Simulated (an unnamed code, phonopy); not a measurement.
## BeS: gap against volume, fitted and tested on a withheld row

The database entry behind the starting cell differs from later determinations by our own check (0.1 to 0.3 % short, probably kX units), so it need not match the best structure at ambient conditions.

System: BeS, 1 Be and 1 S in the cell, space group F-43m. From the study “Grüneisen parameters and expansion of BeS (F-43m)”.

Method: DFT LDA, scalar-relativistic, plane waves, PAW (unnamed code). Settings shared by all rows: cutoff 420 eV.

Results; the value marked ? is withheld:

| volume (Å³/atom) | gap (eV) |
| --- | --- |
| 13.379 | ? |
| 13.586 | 2.790 |
| 13.793 | 2.825 |
| 14 | 2.858 |
| 14.207 | 2.890 |
| 14.483 | 2.930 |

Choose a law, fit it, and give the withheld gap (volume = 13.379 Å³/atom).

**Law.** While the same band edges bound the gap, it moves smoothly with the deformation; a parabola in u = ln(V/14) holds the slope and its change. In symbols, E_g = c0 + c1 u + c2 u², with gap in eV.

**Fit.** Least squares on 5 rows gives c0 = 2.85816, c1 = 2.1986 and c2 = -2.36042.

```csv
volume (Å³/atom),u,computed,fit,computed − fit
13.586,-0.030017,2.790,2.7900,0.0000
13.793,-0.014896,2.825,2.8249,0.0001
14,0,2.858,2.8582,-0.0002
14.207,0.014677,2.890,2.8899,0.0001
14.483,0.033918,2.930,2.9300,0.0000
```

The slope at u = 0 is 2.2 eV per unit of ln V, the volume deformation potential of the gap.

**Prediction.** At volume = 13.379 Å³/atom, u = -0.045371, so the law predicts 2.7535 eV. The computed value is 2.753 eV, within one unit of its last digit of the prediction. The row lies beyond the fitted rows, so this is an extrapolation. The miss is of the size of the rounding of the printed values.

Measured cost of this study's runs, whether or not they are used above (unnamed code, LDA, BeS, 2 atoms, cutoff 420 eV), all on 4 threads of Arm Neoverse V2, shared host:

| run | k-mesh | q-mesh | runs | wall time |
| --- | --- | --- | --- | --- |
| SCF | 6×6×6 | – | 1 | 0.69 s |
| cell relaxation | 8×8×8 | – | 2 | 0.55 to 1.2 s each |
| DFPT phonons | 8×8×8 | 4×4×4 | 6 | 16 to 17 s each |
| SCF | 8×8×8 | – | 5 | 0.28 to 0.77 s each |

[Logs are printed without paths, hosts, clocks, repeated set-up lines and the standing remarks that a program may print on its own settings, such as how far it seeks lower states.]

[Hosts, paths, dates, database ids (printed as entryN), source tags and the programs' standing remarks are cut or masked in the printed files.]

[A step with changed settings may run another functional than the one named; its input shows which.]
